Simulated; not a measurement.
# NbC (Niobocarbide, Fm-3m): in-plane stress against strain, fitted and tested on a withheld row

System: NbC (Niobocarbide, Fm-3m), 1 C and 1 Nb in the cell. From the study “NbC (Niobocarbide, Fm-3m) under biaxial strain in the (111) plane”.

Method: DFT PBEsol, scalar-relativistic, plane waves, PAW; PAW set soft_1. Settings shared by all rows: cutoff 420 eV, 16×16×16 k-mesh. The runs are without spin polarisation, although the cell has an odd electron count. The PAW files were made for PBE; the program adapts parts of them to the functional of the run, but their partial waves stay those of PBE, an approximation that was not tested in this session. Only the zone centre was solved, so an instability at another wavevector cannot show here.

Stress is positive in compression; energies are extrapolated to zero smearing, and E0 is that at rest; the edges not held and the atoms are relaxed in each cell; all runs use 16×16×16 k points and Methfessel-Paxton smearing of 0.2 eV.

Computed values, one withheld:

| strain (%) | in-plane stress (GPa) |
| --- | --- |
| -4 | 28.21 |
| -3 | 20.52 |
| -2 | 13.21 |
| -1 | 6.37 |
| 0 | 0.01 |
| 1 | -5.92 |
| 2 | -11.45 |
| 3 | -16.61 |
| 4 | ? |

Q: What in-plane stress should the row at strain = 4 % hold? Fit a suitable law to the other rows.

**Law.** Hooke's law makes the stress proportional to the strain at first, and higher-order elasticity bends the line, so a cubic is fitted; stress is positive in compression. In symbols, σ = c0 + c1 x + c2 x² + c3 x³, x in %, with in-plane stress in GPa.

**Fit.** Least squares on 8 rows gives c0 = 0.017965, c1 = -6.1603, c2 = 0.21385 and c3 = -0.0022727.

```csv
strain (%),computed,fit,computed − fit
-4,28.21,28.226,-0.016
-3,20.52,20.485,0.035
-2,13.21,13.212,-0.002
-1,6.37,6.394,-0.024
0,0.01,0.018,-0.008
1,-5.92,-5.931,0.011
2,-11.45,-11.465,0.015
3,-16.61,-16.600,-0.010
```

The slope at zero strain gives a biaxial modulus of −100 c1 = 616 GPa in the (111) plane.

**Prediction.** At strain = 4 % the law predicts -21.347 GPa. The computed value is -21.40 GPa, 0.053 below the prediction (0.2 % of it). The row lies beyond the fitted rows, so this is an extrapolation. The miss is 2.9 times the rms residual of the fit, 0.018.

Wall times in the study that this comes from, which may hold more runs than are used here (PBEsol, NbC, 2 atoms, k-mesh 16×16×16, cutoff 420 eV), all on 4 threads of Arm Neoverse V2, shared host:

| run | runs | wall time |
| --- | --- | --- |
| cell relaxation | 10 | 2.4 to 14 s each |
| DFPT phonons | 9 | 7.5 to 23 s each |

[Logs are printed without paths, hosts, clocks, repeated set-up lines and the standing remarks that a program may print on its own settings, such as how far it seeks lower states.]

[Hosts, paths, dates, database ids (printed as entryN), source tags and the programs' standing remarks are cut or masked in the printed files.]
